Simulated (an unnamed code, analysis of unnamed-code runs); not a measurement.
# A hop of Na in NaS (P6_3/mmc), charge −1

Wanted: path and barrier of a jump of Na in NaS (P6_3/mmc) at charge −1. The case: V_Na hop (4.5 Å), in a cell of 32 host atoms with 1 Na taken out.

Main program and level: unnamed code; plane-wave PAW DFT, PBEsol; nudged elastic band between two relaxed defect structures at fixed charge in a uniform background.

### 1. The starting structure

The cell holds 31 atoms: 15 Na and 16 S. Its edges and angles: a = 8.918 Å, b = 8.918 Å, c = 10.065 Å, α = 90.0°, β = 90.0°, γ = 120.0°. It derives from NaS (space group P6_3/mmc). Nearest the centre at fractional (0.750, 0.500, 0.500): S30 at 1.93 Å, S21 at 1.93 Å, Na10 at 2.23 Å, Na27 at 2.83 Å, Na19 at 2.83 Å, S13 at 3.70 Å, S7 at 3.70 Å, S23 at 3.70 Å. The cell carries charge −1.

The cell's shortest repeat is 8.9 Å.

### 2. Relaxation of the start point, charge −1

The ends come first: from an unrelaxed start the top is counted from too high an energy, and the barrier comes out too low. Small random displacements break the symmetry of the ideal sites, so that the defect can distort if it gains by it. The charge of −1 is set by the electron count, and a uniform background keeps the cell neutral.

qm1.start/input.yaml reads:

```yaml
crystal:
  lattice:
    - [8.91764405, 0.0, 0.0]
    - [-4.45882202, 7.72290629, 0.0]
    - [0.0, 0.0, 10.06536412]
  atoms:
    - { symbol: Na, position: [0.0, 0.0, 0.0] }
    - { symbol: Na, position: [0.0, 0.0, 0.5] }
    - { symbol: Na, position: [0.16666667, 0.33333333, 0.25] }
    - { symbol: Na, position: [0.33333333, 0.16666667, 0.75] }
    - { symbol: S, position: [0.16666667, 0.33333333, 0.6425377] }
    - { symbol: S, position: [0.33333333, 0.16666667, 0.1425377] }
    - { symbol: S, position: [0.33333333, 0.16666667, 0.3574623] }
    - { symbol: S, position: [0.16666667, 0.33333333, 0.8574623] }
    - { symbol: Na, position: [0.0, 0.5, 0.0] }
    - { symbol: Na, position: [0.0, 0.5, 0.5] }
    - { symbol: Na, position: [0.16666667, 0.83333333, 0.25] }
    - { symbol: Na, position: [0.33333333, 0.66666667, 0.75] }
    - { symbol: S, position: [0.16666667, 0.83333333, 0.6425377] }
    - { symbol: S, position: [0.33333333, 0.66666667, 0.1425377] }
    - { symbol: S, position: [0.33333333, 0.66666667, 0.3574623] }
    - { symbol: S, position: [0.16666667, 0.83333333, 0.8574623] }
    - { symbol: Na, position: [0.5, 0.0, 0.0] }
    - { symbol: Na, position: [0.5, 0.0, 0.5] }
    - { symbol: Na, position: [0.66666667, 0.33333333, 0.25] }
    - { symbol: Na, position: [0.83333333, 0.16666667, 0.75] }
    - { symbol: S, position: [0.66666667, 0.33333333, 0.6425377] }
    - { symbol: S, position: [0.83333333, 0.16666667, 0.1425377] }
    - { symbol: S, position: [0.83333333, 0.16666667, 0.3574623] }
    - { symbol: S, position: [0.66666667, 0.33333333, 0.8574623] }
    - { symbol: Na, position: [0.5, 0.5, 0.0] }
    - { symbol: Na, position: [0.66666667, 0.83333333, 0.25] }
    - { symbol: Na, position: [0.83333333, 0.66666667, 0.75] }
    - { symbol: S, position: [0.66666667, 0.83333333, 0.6425377] }
    - { symbol: S, position: [0.83333333, 0.66666667, 0.1425377] }
    - { symbol: S, position: [0.83333333, 0.66666667, 0.3574623] }
    - { symbol: S, position: [0.66666667, 0.83333333, 0.8574623] }
total_charge: -1
basis:
  ecutwfc: 420
  xc_grid: 2
hamiltonian:
  xc: pbesol
kpoints:
  mp_grid: { grid: [1, 1, 1], shift: [0.25, 0.25, 0.25] }
scf:
  occupations: { method: fixed }
  max_iter: 60
output:
  forces: true
relax:
  f_tol: 0.015
  max_steps: 70
  random_displacement: { amplitude: 0.03, seed: 4243 }
```

Run with:

```sh
dft run input.yaml --threads 4 --pin off --max-ram 7536MiB --backend cpu --events-out ev --progress --plain --runs-dir out
```

Numbers of over 12 decimals in the logs are rounded to 6 here.

The log of the run:

```text
[... repeated set-up lines and file paths are left out, and long positions are rounded to six places ...]
The last accepted step is kept in <dir> (removed where the run ends without a failure and the disk answers)
Engine: dft, aarch64-unknown-linux-gnu
Pseudopotentials: kind: paw
Pseudopotential: Na, paw, valence charge 9, recommended cutoff 420 eV (normal), Na.paw
Pseudopotential: S, paw, valence charge 6, recommended cutoff 420 eV (normal), S.paw
Functional definition: PBEsol
  exchange = pbesol_x
  correlation = pbesol_c
Crystal: 31 atoms, lattice volume = 693.203 Å³
Basis set: ecut = 420 eV, 13539 PW (Γ), exchange–correlation on 120×120×144 points (8 copies of the dense FFT grid, shifted against one another)
Bands: 147, of which v1, the nominal top of the filled ones, is band 116 counted from 1 (115 counted from 0)
Symmetry: 1 space group operations
k-points: 1
Non-local potential: Na, projectors of the file, l = 0: 3, l = 1: 2, l = 2: 1
Non-local potential: S, projectors of the file, l = 0: 2, l = 1: 2, l = 2: 2
PAW form: soft (Blöchl's): semilocal exchange-correlation on the pseudo side does not see the compensation charge
PAW frozen core: Na, regenerated for the run's functional, and the local potential with it (the file was generated under x = pbe(κ = 0.804, μ = 0.219515), c = pbe(β = 0.066725))
PAW frozen core: S, regenerated for the run's functional, and the local potential with it (the file was generated under x = pbe(κ = 0.804, μ = 0.219515), c = pbe(β = 0.066725))
PAW one-centre angular grid: Na, 110 points (default); XC on 64 Gauss nodes
PAW one-centre angular grid: S, 110 points (default); XC on 64 Gauss nodes
Initial density: superposition of atomic densities (neutral atoms scaled as one to the charged cell's electrons: chi_scale 0, normalization atom), corrected by the library's trained network
Initial wavefunctions: pseudopotential atomic-orbital guess
Functional: x = pbesol(κ = 0.804, μ = 0.123457), c = pbesol(β = 0.046)
SCF iter   1: F=—  HF=-36317.766738 eV  |F-HF|=—  |Δ(HF+E_count)|=         —  Δρ=1.05e-2  dr2=5.47e-1  ethr=1.77e-3  ⟨swp⟩=5.0  Hψ=430  notcnv=0  defer=28
preconditioner: auto → Resta (q_TF=auto, 2.273 Å⁻¹)  ε∞=3.3  [insulator: Δε(μ)=1.831 eV  Ē_g=9.802 eV  n_scr=144 (ndim 8)  ℏωp=14.9 eV  f_vac=0.046  ε∞_Penn≈3.3]
SCF iter   2: F=—  HF=-36317.521982 eV  |F-HF|=—  |Δ(HF+E_count)|=   2.45e-1  Δρ=3.46e-3  dr2=9.34e-2  ethr=2.36e-4  ⟨swp⟩=2.0  Hψ=258  notcnv=0  defer=29
SCF iter   3: F=—  HF=-36317.494161 eV  |F-HF|=—  |Δ(HF+E_count)|=   2.78e-2  Δρ=9.76e-4  dr2=1.05e-2  ethr=4.03e-5  ⟨swp⟩=2.0  Hψ=227  notcnv=0  defer=29
SCF iter   4: F=—  HF=-36317.493529 eV  |F-HF|=—  |Δ(HF+E_count)|=   6.31e-4  Δρ=2.77e-4  dr2=1.41e-3  ethr=4.53e-6  ⟨swp⟩=3.0  Hψ=242  notcnv=0  defer=29
SCF iter   5: F=—  HF=-36317.494062 eV  |F-HF|=—  |Δ(HF+E_count)|=   5.32e-4  Δρ=1.16e-4  dr2=1.29e-4  ethr=6.08e-7  ⟨swp⟩=2.0  Hψ=164  notcnv=0  defer=23
SCF iter   6: F=—  HF=-36317.494171 eV  |F-HF|=—  |Δ(HF+E_count)|=   1.09e-4  Δρ=2.94e-5  dr2=7.97e-6  ethr=5.55e-8  ⟨swp⟩=2.0  Hψ=170  notcnv=0  defer=25
SCF iter   7: F=-36317.494182 eV  HF=-36317.494180 eV  |F-HF|=1.18e-6  |Δ(HF+E_count)|=   9.42e-6  Δρ=8.49e-6  dr2=1.02e-6  ethr=2.42e-9  ⟨swp⟩=4.0  Hψ=422  notcnv=0
SCF 1 converged in 7 iterations: F = -36317.494182 eV  dr2 = 1.02e-6
  greatest PAW one-centre occupation: 0.999 electrons in one spin orbital (limit 2), on the Na atom at site 10 (counted from 0), in its partial waves of l = 0
relax step   1: F+E_penalty+E_count = -36317.49418157 eV  Δ(F+E_penalty+E_count) = +0.000e0 eV  max|allowed force component| = 5.622e-1 eV/Å  Δτ_max = 0.0000 Å  (7 SCF iters, dr2 threshold 5.63e-6 eV, accepted)
[... the SCF cycles and remarks between the steps are left out from here to the last step ...]
relax step   2: F+E_penalty+E_count = -36317.64115108 eV  Δ(F+E_penalty+E_count) = -1.470e-1 eV  max|allowed force component| = 2.466e-1 eV/Å  Δτ_max = 0.1044 Å  (5 SCF iters, dr2 threshold 1.98e-5 eV, accepted)
relax step   3: F+E_penalty+E_count = -36317.66739468 eV  Δ(F+E_penalty+E_count) = -2.624e-2 eV  max|allowed force component| = 1.105e-2 eV/Å  Δτ_max = 0.0611 Å  (6 SCF iters, dr2 threshold 3.80e-6 eV, accepted)
iter 1 solved again at ethr=7.00e-10 eV; its pass at ethr=3.10e-3 eV (dr2=1.62e-6 eV) is discarded
SCF iter   1: F=—  HF=-36317.667483 eV  |F-HF|=—  |Δ(HF+E_count)|=         —  Δρ=1.08e-5  dr2=1.63e-6  ethr=7.00e-10  ⟨swp⟩=1.0  Hψ=342  notcnv=0  defer=23
SCF iter   2: F=—  HF=-36317.667395 eV  |F-HF|=—  |Δ(HF+E_count)|=   8.80e-5  Δρ=5.11e-6  dr2=3.45e-7  ethr=7.00e-10  ⟨swp⟩=2.0  Hψ=236  notcnv=0  defer=23
SCF iter   3: F=—  HF=-36317.667395 eV  |F-HF|=—  |Δ(HF+E_count)|=   3.12e-7  Δρ=2.67e-6  dr2=1.14e-7  ethr=4.31e-11  ⟨swp⟩=4.0  Hψ=421  notcnv=0
SCF iter   4: F=-36317.667395 eV  HF=-36317.667395 eV  |F-HF|=1.21e-8  |Δ(HF+E_count)|=   1.55e-7  Δρ=1.16e-6  dr2=2.81e-8  ethr=4.31e-11  ⟨swp⟩=4.0  Hψ=399  notcnv=0
SCF 4 converged in 4 iterations: F = -36317.667395 eV  dr2 = 2.81e-8
relax step   4: F+E_penalty+E_count = -36317.66739544 eV  Δ(F+E_penalty+E_count) = -7.623e-7 eV  max|allowed force component| = 1.099e-2 eV/Å  Δτ_max = 0.0000 Å  (4 SCF iters, accepted)
SCF converged after 4 iterations
Free energy (F): -36317.667395 eV
Harris-Foulkes:  -36317.667395 eV  (|F-HF|=1.21e-8)
Internal energy: -36317.667395 eV  (E = F + TS)
E sigma→0 (E₀):  -36317.667395 eV
Fermi energy:    3.469505 eV
--- Per-component energies (eV) ---
  E_band       = -3341.312171
  E_kinetic    = 3533.875797
  E_local      = -22379.924788  (includes V_loc(G=0)·N_el)
  E_nonlocal   = 2199.697594
  E_hartree    = 8062.383735
  E_xc         = -2125.143826
  E_vxc        = -2157.187250  (∫ρ·V_xc dr)
  E_paw        = -13147.467724  (= ΣΔE_a)
  E_vpaw       = -662.539642  (= ΣTr[D̂ρ^β])
  E_aug_tail   = -0.000349  (compensation charges beyond the density's cutoff)
  E_ewald      = -12462.899429
  E_core_change = 1.811595  (= ΣΔE_core)
  E_smearing   = -0.000000  (= −TS)
  E_closure    = -0.000000  (closes the sum)
  E_deformation_potential = -10.350606  (in the stress; not in F)
  Σ components = -36317.667395   (vs F -36317.667395, Δ=0.00e0)
--- Forces (eV/Å), atoms counted from 1 ---
  atom   1  Na    -0.00298763    -0.00050129    -0.00009081
  atom   2  Na    -0.00184847    -0.00028525     0.00092069
  atom   3  Na    -0.00453354     0.00065462     0.00526356
  atom   4  Na     0.00470619    -0.00473001    -0.00134485
  atom   5  S     -0.00018281     0.00079927    -0.00859221
  atom   6  S      0.00528274     0.00227811    -0.00020454
  atom   7  S     -0.00185609    -0.00467894    -0.00005715
  atom   8  S     -0.00010520     0.00113328     0.00885735
  atom   9  Na    -0.00250882    -0.00059693    -0.00101099
  atom  10  Na     0.00030902    -0.00176697    -0.00140298
  atom  11  Na    -0.00279084     0.00234893    -0.00501452
  atom  12  Na     0.00078288     0.00223620    -0.00413799
  atom  13  S      0.00233072    -0.00364661     0.00028150
  atom  14  S      0.00266628    -0.00568524    -0.00426578
  atom  15  S     -0.00597254    -0.00122918     0.00872420
  atom  16  S     -0.00527480     0.00416212    -0.00967416
  atom  17  Na     0.00106312    -0.00104153     0.00064236
  atom  18  Na     0.00063007     0.00008898    -0.00131428
  atom  19  Na     0.00572441    -0.00250711     0.00159411
  atom  20  Na     0.00160784    -0.00195971     0.00334526
  atom  21  S      0.00380051    -0.00096520    -0.00884626
  atom  22  S      0.00586616    -0.00366114     0.00666073
  atom  23  S     -0.00898160     0.00286605     0.00249159
  atom  24  S     -0.00340753     0.00649141     0.00171318
  atom  25  Na     0.00024321     0.00090101     0.00056463
  atom  26  Na    -0.00123477     0.00677357     0.00293122
  atom  27  Na     0.00889574     0.00141787    -0.00272409
  atom  28  S     -0.00237556     0.00477442    -0.00070205
  atom  29  S      0.00164063    -0.00711207    -0.00721749
  atom  30  S      0.00199579     0.00346793     0.01098807
  atom  31  S     -0.00348394    -0.00002596     0.00162643
  max |Σ_I F_I| component: 4.70e-6 eV/Å
--- Relaxed structure (4 steps of the walk, 4 accepted, 0 SCFs on fresh bases) ---
  F+E_penalty+E_count = -36317.66739544 eV   max|allowed force component| = 1.099e-2 eV/Å
  atoms:
    - { symbol: Na, position: [-0.000276, -0.000618, -0.000104] }
    - { symbol: Na, position: [-0.000341, -0.000853, 0.499817] }
    - { symbol: Na, position: [0.176837, 0.336936, 0.261939] }
    - { symbol: Na, position: [0.336610, 0.176131, 0.737789] }
    - { symbol: S, position: [0.155046, 0.327267, 0.645513] }
    - { symbol: S, position: [0.331850, 0.163150, 0.139307] }
    - { symbol: S, position: [0.330219, 0.157484, 0.354426] }
    - { symbol: S, position: [0.163748, 0.331846, 0.860545] }
    - { symbol: Na, position: [-0.000293, 0.499331, 2.149840249380653e-5] }
    - { symbol: Na, position: [-0.000358, 0.499379, 0.499988] }
    - { symbol: Na, position: [0.167907, 0.832262, 0.247679] }
    - { symbol: Na, position: [0.336222, 0.661130, 0.738465] }
    - { symbol: S, position: [0.165214, 0.832458, 0.636925] }
    - { symbol: S, position: [0.332120, 0.666013, 0.139613] }
    - { symbol: S, position: [0.330210, 0.670234, 0.354781] }
    - { symbol: S, position: [0.166369, 0.833438, 0.851667] }
    - { symbol: Na, position: [0.499439, -0.000706, -0.000125] }
    - { symbol: Na, position: [0.499758, -0.000757, 0.500020] }
    - { symbol: Na, position: [0.662651, 0.337420, 0.261529] }
    - { symbol: Na, position: [0.831231, 0.165998, 0.752379] }
    - { symbol: S, position: [0.669141, 0.328196, 0.645158] }
    - { symbol: S, position: [0.832603, 0.165213, 0.148203] }
    - { symbol: S, position: [0.834338, 0.166192, 0.362925] }
    - { symbol: S, position: [0.667067, 0.332415, 0.860326] }
    - { symbol: Na, position: [0.499535, 0.499145, -0.000138] }
    - { symbol: Na, position: [0.662482, 0.822512, 0.261730] }
    - { symbol: Na, position: [0.822137, 0.661407, 0.737816] }
    - { symbol: S, position: [0.668955, 0.840786, 0.645461] }
    - { symbol: S, position: [0.835498, 0.666994, 0.139124] }
    - { symbol: S, position: [0.843833, 0.671081, 0.354155] }
    - { symbol: S, position: [0.667044, 0.835137, 0.860579] }
```

It took 9.4 s on 4 threads of Arm Neoverse V2, shared host; peak memory 0.79 GiB; 35 s of CPU time.

Step by step:

| step | energy less that of the first step (eV) | largest force component (eV/Å) |
| --- | --- | --- |
| 1 | 0.0000 | 0.5622 |
| 2 | -0.1470 | 0.2466 |
| 3 | -0.1732 | 0.0111 |
| 4 | -0.1732 | 0.0110 |

The atoms that moved most (Å, from the sites as typed, ahead of the random displacement, the mean shift of all atoms taken out):

| atom | dx | dy | dz | length |
| --- | --- | --- | --- | --- |
| Na27 | -0.076 | -0.035 | -0.122 | 0.148 |
| Na3 | 0.075 | 0.034 | 0.121 | 0.146 |
| Na4 | -0.013 | 0.079 | -0.122 | 0.146 |
| Na26 | 0.011 | -0.078 | 0.119 | 0.142 |
| Na19 | -0.054 | 0.037 | 0.117 | 0.134 |
| Na12 | 0.051 | -0.037 | -0.115 | 0.131 |
| S5 | -0.076 | -0.041 | 0.031 | 0.092 |
| S30 | 0.074 | 0.040 | -0.032 | 0.090 |

The relaxed structure:

```xyz
31
Lattice="8.9176 0.0000 0.0000 -4.4588 7.7229 0.0000 0.0000 0.0000 10.0654" Properties=species:S:1:pos:R:3 pbc="T T T"
Na    0.0003   -0.0048   -0.0010
Na    0.0008   -0.0066    5.0308
Na    0.0746    2.6021    2.6365
Na    2.2164    1.3602    7.4261
S    -0.0766    2.5275    6.4973
S     2.2319    1.2600    1.4022
S     2.2426    1.2162    3.5674
S    -0.0194    2.5628    8.6617
Na   -2.2290    3.8563    0.0002
Na   -2.2298    3.8567    5.0326
Na   -2.2136    6.4275    2.4930
Na    0.0505    5.1058    7.4329
S    -2.2385    6.4290    6.4109
S    -0.0079    5.1436    1.4053
S    -0.0438    5.1762    3.5710
S    -2.2325    6.4366    8.5723
Na    4.4570   -0.0054   -0.0013
Na    4.4600   -0.0058    5.0329
Na    4.4048    2.6059    2.6324
Na    6.6725    1.2820    7.5730
S     4.5038    2.5346    6.4938
S     6.6882    1.2759    1.4917
S     6.6993    1.2835    3.6530
S     4.4665    2.5672    8.6595
Na    2.2291    3.8549   -0.0014
Na    2.2403    6.3522    2.6344
Na    4.3824    5.1080    7.4264
S     2.2166    6.4933    6.4968
S     4.4767    5.1511    1.4003
S     4.5328    5.1827    3.5647
S     2.2247    6.4497    8.6620
```

Neighbours of Na10 at the end:

| atom | distance (Å) |
| --- | --- |
| S13 | 2.918 |
| S23 | 2.920 |
| S5 | 2.924 |
| S30 | 2.925 |
| S21 | 2.942 |
| S15 | 2.942 |
| Na12 | 3.539 |
| Na19 | 3.541 |
| Na27 | 3.551 |
| Na3 | 3.553 |

Numbers from this step:

```yaml
free_energy: -36317.6674 eV
largest_move_from_the_ideal_geometry_of_this_structure_a_common_shift_of_the_far_atoms_taken_out: 0.1508 Å
```

The relaxation gained 0.173 eV and ended with a largest force component of 0.011 eV/Å.

### 3. Relaxation of the end point, charge −1

The end point is relaxed in the same cell and settings, so that the two energies compare.

qm1.end/input.yaml reads:

```yaml
crystal:
  lattice:
    - [8.91764405, 0.0, 0.0]
    - [-4.45882202, 7.72290629, 0.0]
    - [0.0, 0.0, 10.06536412]
  atoms:
    - { symbol: Na, position: [0.0, 0.0, 0.0] }
    - { symbol: Na, position: [0.0, 0.0, 0.5] }
[... 4 atom lines left out ...]
    - { symbol: S, position: [0.33333333, 0.16666667, 0.3574623] }
[... 2 atom lines left out ...]
    - { symbol: Na, position: [-0.5, 0.5, 0.5] }
[... 2 atom lines left out ...]
    - { symbol: S, position: [0.16666667, 0.83333333, 0.6425377] }
[... 5 atom lines left out ...]
    - { symbol: Na, position: [0.66666667, 0.33333333, 0.25] }
[... 1 atom line left out ...]
    - { symbol: S, position: [0.66666667, 0.33333333, 0.6425377] }
[... 1 atom line left out ...]
    - { symbol: S, position: [0.83333333, 0.16666667, 0.3574623] }
    - { symbol: S, position: [0.66666667, 0.33333333, 0.8574623] }
[... 2 atom lines left out ...]
    - { symbol: Na, position: [0.83333333, 0.66666667, 0.75] }
    - { symbol: S, position: [0.66666667, 0.83333333, 0.6425377] }
    - { symbol: S, position: [0.83333333, 0.66666667, 0.1425377] }
    - { symbol: S, position: [0.83333333, 0.66666667, 0.3574623] }
    - { symbol: S, position: [0.66666667, 0.83333333, 0.8574623] }
total_charge: -1
basis:
  ecutwfc: 420
  xc_grid: 2
hamiltonian:
  xc: pbesol
kpoints:
  mp_grid: { grid: [1, 1, 1], shift: [0.25, 0.25, 0.25] }
scf:
  occupations: { method: fixed }
  max_iter: 60
output:
  forces: true
relax:
  f_tol: 0.015
  max_steps: 70
  random_displacement: { amplitude: 0.03, seed: 4243 }
```

The log of the run:

```text
[...]
Crystal: 31 atoms, lattice volume = 693.203 Å³
Basis set: ecut = 420 eV, 13539 PW (Γ), exchange–correlation on 120×120×144 points (8 copies of the dense FFT grid, shifted against one another)
Bands: 147, of which v1, the nominal top of the filled ones, is band 116 counted from 1 (115 counted from 0)
Symmetry: 1 space group operations
k-points: 1
[...]
SCF iter   1: F=—  HF=-36317.745375 eV  |F-HF|=—  |Δ(HF+E_count)|=         —  Δρ=1.05e-2  dr2=5.47e-1  ethr=1.77e-3  ⟨swp⟩=5.0  Hψ=430  notcnv=0  defer=28
[...]
SCF iter   7: F=-36317.472768 eV  HF=-36317.472767 eV  |F-HF|=1.08e-6  |Δ(HF+E_count)|=   9.11e-6  Δρ=8.17e-6  dr2=9.67e-7  ethr=2.42e-9  ⟨swp⟩=4.0  Hψ=419  notcnv=0
SCF 1 converged in 7 iterations: F = -36317.472768 eV  dr2 = 9.67e-7
[...]
- { symbol: S, position: [0.333958, 0.165968, 0.362712] }
    - { symbol: S, position: [0.167469, 0.332860, 0.860203] }
    - { symbol: Na, position: [-0.000541, 0.499562, 4.5632336317395536e-5] }
    - { symbol: Na, position: [-0.500227, 0.499228, 0.499651] }
    - { symbol: Na, position: [0.162203, 0.822461, 0.262012] }
    - { symbol: Na, position: [0.322530, 0.661694, 0.737682] }
    - { symbol: S, position: [0.169460, 0.841391, 0.645363] }
    - { symbol: S, position: [0.335156, 0.666554, 0.139166] }
    - { symbol: S, position: [0.343281, 0.670780, 0.354225] }
    - { symbol: S, position: [0.167127, 0.835142, 0.860463] }
[...]
- { symbol: Na, position: [0.836819, 0.175477, 0.738116] }
[...]
- { symbol: Na, position: [0.499532, 0.499331, -0.000141] }
    - { symbol: Na, position: [0.667515, 0.832400, 0.247723] }
    - { symbol: Na, position: [0.836650, 0.661104, 0.738268] }
    - { symbol: S, position: [0.665278, 0.832193, 0.636950] }
    - { symbol: S, position: [0.831815, 0.666319, 0.139637] }
    - { symbol: S, position: [0.829872, 0.670225, 0.354841] }
    - { symbol: S, position: [0.666451, 0.833127, 0.851691] }
[key lines of the parts left out:]
SCF converged after 4 iterations
Free energy (F): -36317.667339 eV
Fermi energy:    3.470416 eV
```

Run time: 9.6 s. Hardware: 4 threads; peak memory 0.79 GiB; 36 s of CPU time.

The steps of the relaxation:

| step | energy less that of the first step (eV) | largest force component (eV/Å) |
| --- | --- | --- |
| 1 | 0.0000 | 0.5639 |
| 2 | -0.1663 | 0.2373 |
| 3 | -0.1946 | 0.0100 |
| 4 | -0.1946 | 0.0100 |

The atoms that moved most (Å, from the sites as typed, ahead of the random displacement, the mean shift of all atoms taken out):

| atom | dx | dy | dz | length |
| --- | --- | --- | --- | --- |
| Na12 | -0.074 | -0.033 | -0.123 | 0.147 |
| Na19 | 0.071 | 0.033 | 0.122 | 0.145 |
| Na11 | 0.009 | -0.078 | 0.122 | 0.145 |
| Na20 | -0.008 | 0.074 | -0.119 | 0.140 |
| Na27 | 0.055 | -0.037 | -0.117 | 0.135 |
| Na3 | -0.052 | 0.034 | 0.114 | 0.130 |
| S15 | 0.071 | 0.038 | -0.032 | 0.086 |
| S21 | -0.068 | -0.039 | 0.034 | 0.086 |

Neighbours of Na10 at the end:

| atom | distance (Å) |
| --- | --- |
| S28 | 2.919 |
| S7 | 2.920 |
| S15 | 2.927 |
| S21 | 2.930 |
| S30 | 2.937 |
| S5 | 2.943 |
| Na27 | 3.541 |
| Na3 | 3.541 |
| Na19 | 3.547 |
| Na12 | 3.554 |

Read from the output:

| Property | Result |
| --- | --- |
| free energy | -36317.6673 eV |
| largest move from the ideal geometry of this structure, a common shift of the far atoms taken out | 0.1527 Å |

The relaxation gained 0.195 eV and ended with a largest force component of 0.0100 eV/Å. The end lies within 1 meV of the start.

(Continued in part 2 of 3.)

[Logs are printed without paths, hosts, clocks, repeated set-up lines and the standing remarks that a program may print on its own settings, such as how far it seeks lower states.]

[Hosts, paths, dates, database ids (printed as entryN), source tags and the programs' standing remarks are cut or masked in the printed files.]
